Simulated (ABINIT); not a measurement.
# Quasiparticle gap of TiO2 (Anatase) in ABINIT

Wanted: ground state, empty states, screening and self-energy for TiO2 (Anatase).

Main program and level: ABINIT 10.8.3; LDA and many-body steps on it, plane waves.

**The experiments to reproduce.**

- Gap 3.22 eV: optical gap from modified Kubelka-Munk plot, exponent 1/2 (indirect); diffuse reflectance UV-Vis; powder (commercial anatase powder, 20 nm crystallites) (“Olive Leaves as Biotemplates for Enhanced Solar-Light Harvesting by a Titania-Based Solid”, 2020, pmc:7353264).

- Gap 3.2 eV: indirect optical gap from Tauc plot; UV-vis diffuse reflectance; powder (commercial anatase powder, 99.8%) (“Bi2O3 and g-C3N4 quantum dot modified anatase TiO2 heterojunction system for degradation of dyes under sunlight irradiation”, 2020, pmc:9047060).

- Gap 3.98 eV: direct quasiparticle gap around Gamma; experiment quoted from earlier work; bulk crystal (anatase, value from earlier experiment) (quoted in “Giant exciton Mott density in anatase TiO2”, 2020, arxiv:2007.10051).

- Gap 3.18 ± 0.03 eV: direct optical gap from Kubelka-Munk plot; UV-Vis diffuse reflectance; 300 K; powder (“Effect of Ethylene Glycol: Citric Acid Molar Ratio and pH on the Morphology, Vibrational, Optical and Electronic Properties of TiO2 and CuO Powders Synthesized by Pechini Method”, 2022, pmc:9369947).

- Gap 3.17 eV: gap from valence band edge and flat band potential; valence-band XPS and Mott-Schottky plots; film (“Enhancement of Titania Photoanode Performance by Sandwiching Copper between Two Titania Layers”, 2020, pmc:7579609).

This is a selection; 13 further reports are not listed.

Most raw output is cut from this account.

### Step 1. The structure

Symmetry: I4_1/amd, No. 141, tetragonal system. The conventional cell has a = 3.784 Å, b = 3.784 Å, c = 9.515 Å, α = 90.00°, β = 90.00°, γ = 90.00°. Nearest to Ti lie 6 O at 1.93 to 1.98 Å. Nearest to O lie 3 Ti at 1.93 to 1.98 Å. Farther neighbours and most contacts between anions are not listed.

As a file:

```cif
data_structure
_symmetry_space_group_name_H-M 'I4_1/amd:1'
_symmetry_Int_Tables_number 141
_cell_length_a 3.7842
_cell_length_b 3.7842
_cell_length_c 9.5146
_cell_angle_alpha 90.000
_cell_angle_beta 90.000
_cell_angle_gamma 90.000
_cell_volume 136.25
loop_
_atom_site_label
_atom_site_type_symbol
_atom_site_symmetry_multiplicity
_atom_site_Wyckoff_symbol
_atom_site_fract_x
_atom_site_fract_y
_atom_site_fract_z
_atom_site_occupancy
Ti1 Ti 4 a 0.00000 0.00000 0.00000 1
O1 O 8 e 0.00000 0.00000 0.20810 1
```

The cell and positions come from the Crystallography Open Database and are kept as given unless a step says otherwise.

### Step 2. Ground state

This step: ABINIT 10.8.3; DFT, LDA, plane waves, norm-conserving pseudopotentials.

The ground-state density comes first.

run.abi

```
acell 3*1.0 Angstrom
rprim 
  -1.892100000000 1.892100000000 4.757300000000
  1.892100000000 -1.892100000000 4.757300000000
  1.892100000000 1.892100000000 -4.757300000000
ntypat 2
znucl 22 8
natom 6
typat 1 1 2 2 2 2
xred 
  0.000000000000 0.000000000000 0.000000000000
  0.750000000000 0.250000000000 0.500000000000
  0.208100000000 0.208100000000 0.000000000000
  0.958100000000 0.458100000000 0.500000000000
  0.541900000000 0.041900000000 0.500000000000
  0.791900000000 0.791900000000 0.000000000000
pp_dirpath "pseudos"
pseudos "Ti.upf, O.upf"
ecut 38
ngkpt 8 8 8
nshiftk 1
shiftk 0 0 0
kptopt 1
chksymbreak 0
nband 31
occopt 1
tolvrs 1e-10
nstep 60
prtwf 0
indata_prefix "in"
outdata_prefix "out"
tmpdata_prefix "tmp"
```

Started as:

```console
$ OMP_NUM_THREADS=1 mpirun -n 4 abinit run.abi > log
```

Run time: 3.9 min. Hardware: 4 MPI ranks of Arm Neoverse V1, shared host; peak memory 0.56 GiB.

Numbers from this step:

```yaml
total_energy: -5036.8019 eV
gap: 2.084 eV
k_of_the_valence_top: -0.375, 0.375, 0
k_of_the_conduction_bottom: 0, 0, 0
least_direct_gap: 2.398 eV
pressure: -7.481 GPa
```

The gap is indirect, with the least direct gap 0.31 eV higher.

The cutoff was set for levels, not for stress, so the pressure can be off by some GPa.

### Step 3. Bands along the symmetry lines

Levels along a band path, at the cheap level, show where the edges lie and whether the meshes to come will hold them.

run.abi

```
acell 3*1.0 Angstrom
rprim 
  -1.892100000000 1.892100000000 4.757300000000
  1.892100000000 -1.892100000000 4.757300000000
  1.892100000000 1.892100000000 -4.757300000000
ntypat 2
znucl 22 8
natom 6
typat 1 1 2 2 2 2
xred 
  0.000000000000 0.000000000000 0.000000000000
  0.750000000000 0.250000000000 0.500000000000
  0.208100000000 0.208100000000 0.000000000000
  0.958100000000 0.458100000000 0.500000000000
  0.541900000000 0.041900000000 0.500000000000
  0.791900000000 0.791900000000 0.000000000000
pp_dirpath "pseudos"
pseudos "Ti.upf, O.upf"
ecut 38
iscf -2
irdden 1
kptopt 0
nkpt 76
kpt 
  0.00000000 0.00000000 0.00000000
  0.00000000 0.00000000 0.06250000
  0.00000000 0.00000000 0.12500000
  0.00000000 0.00000000 0.18750000
  0.00000000 0.00000000 0.25000000
  0.00000000 0.00000000 0.31250000
  0.00000000 0.00000000 0.37500000
  0.00000000 0.00000000 0.43750000
  0.00000000 0.00000000 0.50000000
  0.03125000 0.03125000 0.46875000
  0.06250000 0.06250000 0.43750000
  0.09375000 0.09375000 0.40625000
  0.12500000 0.12500000 0.37500000
  0.15625000 0.15625000 0.34375000
  0.18750000 0.18750000 0.31250000
  0.21875000 0.21875000 0.28125000
  0.25000000 0.25000000 0.25000000
  0.21875000 0.28125000 0.21875000
  0.18750000 0.31250000 0.18750000
  0.15625000 0.34375000 0.15625000
  0.12500000 0.37500000 0.12500000
  0.09375000 0.40625000 0.09375000
  0.06250000 0.43750000 0.06250000
  0.03125000 0.46875000 0.03125000
  0.00000000 0.50000000 0.00000000
  0.00000000 0.43750000 0.00000000
  0.00000000 0.37500000 0.00000000
  0.00000000 0.31250000 0.00000000
  0.00000000 0.25000000 0.00000000
  0.00000000 0.18750000 0.00000000
  0.00000000 0.12500000 0.00000000
  0.00000000 0.06250000 0.00000000
  0.00000000 0.00000000 0.00000000
  0.06250000 0.06250000 -0.06250000
  0.12500000 0.12500000 -0.12500000
  0.18750000 0.18750000 -0.18750000
  0.25000000 0.25000000 -0.25000000
  0.31250000 0.31250000 -0.31250000
  0.37500000 0.37500000 -0.37500000
  0.43750000 0.43750000 -0.43750000
  0.50000000 0.50000000 -0.50000000
  0.47369330 0.52630670 -0.47369330
  0.44738660 0.55261340 -0.44738660
  0.42107990 0.57892010 -0.42107990
  0.39477321 0.60522679 -0.39477321
  0.36846651 0.63153349 -0.36846651
  0.34215981 0.65784019 -0.34215981
  0.31585311 0.68414689 -0.31585311
  0.28954641 0.71045359 -0.28954641
  -0.28954641 0.28954641 0.28954641
  -0.25335311 0.25335311 0.25335311
  -0.21715981 0.21715981 0.21715981
  -0.18096651 0.18096651 0.18096651
  -0.14477320 0.14477320 0.14477320
  -0.10857990 0.10857990 0.10857990
  -0.07238660 0.07238660 0.07238660
  -0.03619330 0.03619330 0.03619330
  0.00000000 0.00000000 0.00000000
  0.00000000 0.00000000 0.50000000
  -0.00988660 0.00988660 0.50000000
  -0.01977321 0.01977321 0.50000000
  -0.02965981 0.02965981 0.50000000
  -0.03954642 0.03954642 0.50000000
  -0.04943302 0.04943302 0.50000000
  -0.05931962 0.05931962 0.50000000
  -0.06920623 0.06920623 0.50000000
  -0.07909283 0.07909283 0.50000000
  0.50000000 0.50000000 -0.07909283
  0.50000000 0.50000000 -0.13170623
  0.50000000 0.50000000 -0.18431962
  0.50000000 0.50000000 -0.23693302
  0.50000000 0.50000000 -0.28954642
  0.50000000 0.50000000 -0.34215981
  0.50000000 0.50000000 -0.39477321
  0.50000000 0.50000000 -0.44738660
  0.50000000 0.50000000 -0.50000000
istwfk *1
nband 36
nbdbuf 7
tolwfr 1e-07
nstep 50
prtwf 0
prtvol 0
indata_prefix "in"
outdata_prefix "out"
tmpdata_prefix "tmp"
```

It took 99 s on 4 MPI ranks; peak memory 0.53 GiB; 6.6 min of CPU time.

This step gave:

```
gap                        : 2.038 eV
k of the valence top       : 0, 0, 0.4375
k of the conduction bottom : 0, 0, 0
least direct gap           : 2.398 eV
```

The gap is 2.038 eV, −0.046 eV from the run before at this level.

The electronic bands at the labelled points (eV, zero at the top of the highest filled band):

```csv
point,band 21,band 22,band 23,band 24,band 25,band 26,band 27,band 28
Γ,-0.79,-0.78,-0.49,-0.49,2.04,2.81,3.95,3.95
halfway,-1.86,-0.98,-0.62,-0.26,2.94,3.11,3.48,3.72
X,-2.12,-2.12,-0.05,-0.05,3.32,3.32,3.81,3.81
halfway,-1.84,-1.84,-0.14,-0.14,3.40,3.40,3.74,3.74
P,-1.63,-1.63,-0.26,-0.26,3.56,3.56,3.59,3.59
halfway,-1.92,-0.99,-0.61,-0.37,3.12,3.25,3.66,3.68
N,-2.01,-0.98,-0.87,-0.65,3.20,3.51,3.55,3.65
halfway,-1.39,-0.82,-0.81,-0.54,2.92,3.20,3.31,3.59
Γ,-0.79,-0.78,-0.49,-0.49,2.04,2.81,3.95,3.95
halfway,-1.10,-1.10,-0.25,-0.25,2.15,2.69,3.80,3.80
M,-1.29,-1.29,-0.14,-0.14,2.41,2.41,3.75,3.75
halfway,-1.34,-0.73,-0.62,-0.59,2.67,3.17,3.39,3.53
S,-1.22,-0.95,-0.93,-0.85,3.16,3.45,3.55,3.62
jump to S0,-1.22,-0.95,-0.93,-0.85,3.16,3.45,3.55,3.62
halfway,-1.53,-0.94,-0.85,-0.59,3.08,3.28,3.31,3.61
Γ,-0.79,-0.78,-0.49,-0.49,2.04,2.81,3.95,3.95
jump to X,-2.12,-2.12,-0.05,-0.05,3.32,3.32,3.81,3.81
halfway,-2.07,-2.07,-0.06,-0.06,3.31,3.31,3.79,3.79
R,-1.95,-1.95,-0.09,-0.09,3.29,3.29,3.75,3.75
jump to G,-1.95,-1.95,-0.09,-0.09,3.29,3.29,3.75,3.75
halfway,-1.12,-1.12,-0.55,-0.55,3.01,3.01,3.52,3.52
M,-1.29,-1.29,-0.14,-0.14,2.41,2.41,3.75,3.75
```

### Step 4. Empty states on the mesh, 4×4×4 mesh, 127 bands

The sums over transitions need many empty states on a uniform mesh; this step solves for them.

run.abi

```
acell 3*1.0 Angstrom
rprim 
  -1.892100000000 1.892100000000 4.757300000000
  1.892100000000 -1.892100000000 4.757300000000
  1.892100000000 1.892100000000 -4.757300000000
ntypat 2
znucl 22 8
natom 6
typat 1 1 2 2 2 2
xred 
  0.000000000000 0.000000000000 0.000000000000
  0.750000000000 0.250000000000 0.500000000000
  0.208100000000 0.208100000000 0.000000000000
  0.958100000000 0.458100000000 0.500000000000
  0.541900000000 0.041900000000 0.500000000000
  0.791900000000 0.791900000000 0.000000000000
pp_dirpath "pseudos"
pseudos "Ti.upf, O.upf"
ecut 38
ngkpt 4 4 4
nshiftk 1
shiftk 0 0 0
kptopt 1
chksymbreak 0
iscf -2
irdden 1
istwfk *1
nband 127
nbdbuf 10
tolwfr 1e-09
nstep 60
prtvol 0
indata_prefix "in"
outdata_prefix "out"
tmpdata_prefix "tmp"
```

Wall time 1.8 min (4 MPI ranks); peak memory 0.47 GiB.

This step gave:

```
gap                                                           : 2.087 eV
k of the valence top                                          : 0.5, 0.5, 0
k of the conduction bottom                                    : 0, 0, 0
least direct gap                                              : 2.398 eV
k points computed                                             : 13
lowest point of the top converged band, above the valence top : 61.1704 eV
```

On this mesh the gap is 2.087 eV.

### Step 5. Screening, 4×4×4 mesh, 117 bands, screening to 106.1 eV

The RPA dielectric matrix is built and inverted for each q.

This step: RPA screening on LDA, plane waves, norm-conserving pseudopotentials.

run.abi: that of step 4 with these lines changed.

```diff
@@ -24,10 +24,11 @@
 chksymbreak 0
-iscf -2
-irdden 1
 istwfk *1
-nband 127
-nbdbuf 10
-tolwfr 1e-09
-nstep 60
-prtvol 0
+occopt 1
+irdwfk 1
+optdriver 3
+nband 117
+ecuteps 3.9
+inclvkb 2
+awtr 1
+symchi 1
 indata_prefix "in"
```

Run time: 27 min. Hardware: 4 MPI ranks; peak memory 15 GiB; 1.8 h of CPU time.

Numbers from this step:

| Quantity | Value |
| --- | --- |
| ε∞ with local fields, on this mesh, along the program's q direction | 7.007 |
| the same without local fields | 7.297 |
| plasma frequency | 31.17 eV |
| plane waves in the screening matrix | 171 |

Local fields lower ε∞ by 4 %.

### Step 6. Self-energy, 4×4×4 mesh, 117 bands, screening to 106.1 eV

The self-energy is evaluated for the states that the input lists, and the levels follow from it, in one-shot runs by the linearised quasiparticle equation.

This step: G0W0 on LDA, plane waves, norm-conserving pseudopotentials.

run.abi: that of step 5 with these lines changed.

```diff
@@ -27,8 +27,23 @@
 irdwfk 1
-optdriver 3
+optdriver 4
 nband 117
+gwcalctyp 0
+ecutsigx 38
+symsigma 1
+nkptgw 5
+kptgw 
+  0.5000000000 0.5000000000 0.0000000000
+  0.0000000000 0.0000000000 0.0000000000
+  -0.2500000000 -0.2500000000 0.2500000000
+  0.5000000000 0.0000000000 0.0000000000
+  0.5000000000 0.5000000000 0.5000000000
+bdgw 
+  23 26
+  23 26
+  23 26
+  23 26
+  23 26
 ecuteps 3.9
-inclvkb 2
-awtr 1
-symchi 1
+irdscr 1
+ppmodel 1
 indata_prefix "in"
```

The job ended after 82 s (4 MPI ranks; peak memory 10 GiB; 5.4 min of CPU time).

Numbers from this step:

```
G0W0 gap on the mesh                         : 3.740 eV
starting gap on the mesh                     : 2.087 eV
k of the valence top                         : 0.5, 0.5, 0
k of the conduction bottom                   : 0, 0, 0
Z at the valence top                         : 0.765
Z at the conduction bottom                   : 0.788
least direct G0W0 gap on the computed points : 4.074 eV
```

The gap on the mesh goes from 2.09 eV to 3.74 eV, a correction of +1.65 eV.

Limits: finite bands, cutoff and mesh. v1 is the top filled band, c1 the lowest empty one. The levels before and after the correction (eV, zero at the valence-band top of each column):

```csv
,conduction bottom,valence top
Kohn-Sham,2.09,0.00
G0W0,3.74,0.00
```

```csv
,level,energy (eV)
Kohn-Sham,(0.5 0.5 0) v2-v1,0.000
Kohn-Sham,(0.5 0.5 0) c1-c2,3.368
Kohn-Sham,Γ v2-v1,-0.437
Kohn-Sham,Γ c1,2.087
Kohn-Sham,Γ c2,2.863
G0W0,(0.5 0.5 0) v2-v1,0.000
G0W0,(0.5 0.5 0) c1-c2,5.207
G0W0,Γ v2-v1,-0.494
G0W0,Γ c1,3.740
G0W0,Γ c2,4.657
```

### Step 7. Where the time went

Times are wall times on 4 MPI ranks of Arm Neoverse V1, shared host, good to a factor of about two.

```csv
step,time,share,memory (GiB)
ground state,3.9 min,11 %,0.56
bands along the symmetry lines,99 s,5 %,0.53
empty states on the mesh,1.8 min,5 %,0.47
screening,27 min,76 %,15
self-energy,82 s,4 %,10.0
```

### Step 8. What came out

```yaml
lda_gap: 2.04 eV, indirect
g0w0_gap_on_the_mesh: 3.74 eV
g0w0_gap_over_the_zone_rigid_shift: 3.69 eV
gw_settings: 4×4×4 mesh, 117 bands, screening to 106.1 eV, Godby-Needs plasmon pole
known_limits: not at the basis limit
```

In words: G0W0 moves the gap on the mesh from 2.09 eV to 3.74 eV (+1.65 eV), with Z of 0.77 and 0.79 at the edges. The mesh misses the band edges by 0.05 eV in all; a rigid shift gives 3.69 eV for the zone. Local fields lower the RPA ε∞ on this mesh from 7.30 to 7.01. The dearest step here is «screening». Against experiment, by G0W0@LDA: the gap of 3.69 eV lies +0.47 eV from the measured 3.22 eV (indirect, 2020); the gap of 3.69 eV lies +0.49 eV from the measured 3.2 eV (indirect, 2020); the direct gap of 4.07 eV lies +0.09 eV from the measured 3.98 eV (electronic, quoted 2020); the direct gap of 4.07 eV lies +0.89 eV from the measured 3.18 ± 0.03 eV (direct, 300 K, 2022); the gap of 3.69 eV lies +0.52 eV from the measured 3.17 eV (kind not stated, 2020). An exciton line or allowed optical edge lies below the quasiparticle gap by the binding energy; a forbidden edge can push the onset above it. The calculation has static nuclei and no excitons; a measured gap holds zero-point and thermal motion, which mostly lowers it. Bands and cutoff are finite, so the gap is not at the basis limit. The miss can reach some tenths of an eV and take either sign; the mesh is an error of its own.

[Paths, hosts, dates, memory and timing lines, banners, echoed tables and standing remarks are left out of the program output.]

[Logs are printed without paths, hosts, clocks, repeated set-up lines and the standing remarks that a program may print on its own settings, such as how far it seeks lower states.]

[Runs of the session that timed out or met a known fault of the program may be left out.]

[Hosts, paths, dates, database ids (printed as entryN), source tags and the programs' standing remarks are cut or masked in the printed files.]

[G0W0 gaps are taken among the corrected bands and points alone; a level outside them can change the order at an edge.]

[Where the unnamed code stands beside ABINIT at settings called matched, ABINIT's density can come from a denser mesh and the files from another edition; pairs whose starting gaps differed by over 0.03 eV were left out, so agreement reads better than it is.]
